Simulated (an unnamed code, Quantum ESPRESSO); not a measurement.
## Si3N4 (001), beta: biaxial strain and the free axis

A thin film takes the in-plane lattice of its substrate and is free along the normal. How do the free axis and the stress follow the misfit? The strained cell has c along the film normal; unstrained it is a = 7.6267 Å, b = 7.6267 Å, c = 2.9111 Å, α = 90.00°, β = 90.00°, γ = 120.00°, with 14 atoms.

Calculated with Quantum ESPRESSO 7.5, PBEsol, GBRV 1.5 ultrasoft potentials, cutoff 680 eV, Fermi–Dirac smearing 0.02 eV, k-mesh 4×4×9, no spin polarisation, no spin-orbit coupling.

```csv
ε∥ (%),a (Å),c (Å),ε⊥ (%),"σ (GPa, tension positive)"
−3,7.3979,2.9557,1.531,−17.11
−2,7.4741,2.9391,0.960,−11.32
0,7.6267,2.9111,0.000,0.00
1,7.7030,2.8994,−0.404,5.40
2,7.7792,2.8891,−0.758,10.55
3,7.8555,2.8798,−1.077,15.42
```

**Question.** A film of this kind shows the reflection with d = c/2 at 2θ = 63.579° (Cu Kα1, λ = 1.5406 Å). What are its in-plane strain and stress?

Least squares with y = y0 + y1 ε + y2 ε² (ε in %) gives ε⊥ = 0.001 + (−0.4330) ε + (0.0250) ε² and σ = 0.02 + (5.437) ε + (−0.096) ε² GPa. The linear terms put the ratio of free to applied strain at −0.433 and the biaxial modulus at 544 GPa.

Bragg's law gives c = 2λ/(2 sin θ) = 2.9244 Å, so ε⊥ = 0.458 %. Solving the quadratic for the root near zero gives ε∥ = −1.00 % and σ = −5.49 GPa. The run was made at −1 % and its stress is −5.58 GPa.

With c as the unique axis, zero normal stress gives ε⊥/ε∥ = −2C13/C33 for relaxed atoms, so 2C13/C33 is about 0.43.

The negative ε² term means that the crystal stiffens in compression and softens in tension.

The same fit over all rows at other levels or in other programs gives the strain ratio = −0.435 with PBEsol (unnamed code) and −0.420 with PBEsol (Quantum ESPRESSO, PseudoDojo).

Wall times in the study that this comes from, which may hold more runs than are used here (PBEsol, Si3N4, 14 atoms), on shared hosts:

| program | run | k-mesh | cutoff | hardware | runs | wall time |
| --- | --- | --- | --- | --- | --- | --- |
| unnamed code | cell relaxation | 4×4×10 | 600 eV | 4 threads of AMD EPYC 9B45 (Zen 5) | 1 | 7.3 s |
| unnamed code | cell relaxation and bands | 4×4×9 | 600 eV | 4 threads of AMD EPYC 9B45 (Zen 5) | 1 | 5.6 s |
| unnamed code | cell relaxation and bands | 4×4×10 | 600 eV | 4 threads of AMD EPYC 9B45 (Zen 5) | 3 | 11 to 13 s each |
| unnamed code | cell relaxation and bands | 4×4×9 | 600 eV | 4 threads of Arm Neoverse V2 | 3 | 23 to 25 s each |

[Logs are printed without paths, hosts, clocks, repeated set-up lines and the standing remarks that a program may print on its own settings, such as how far it seeks lower states.]
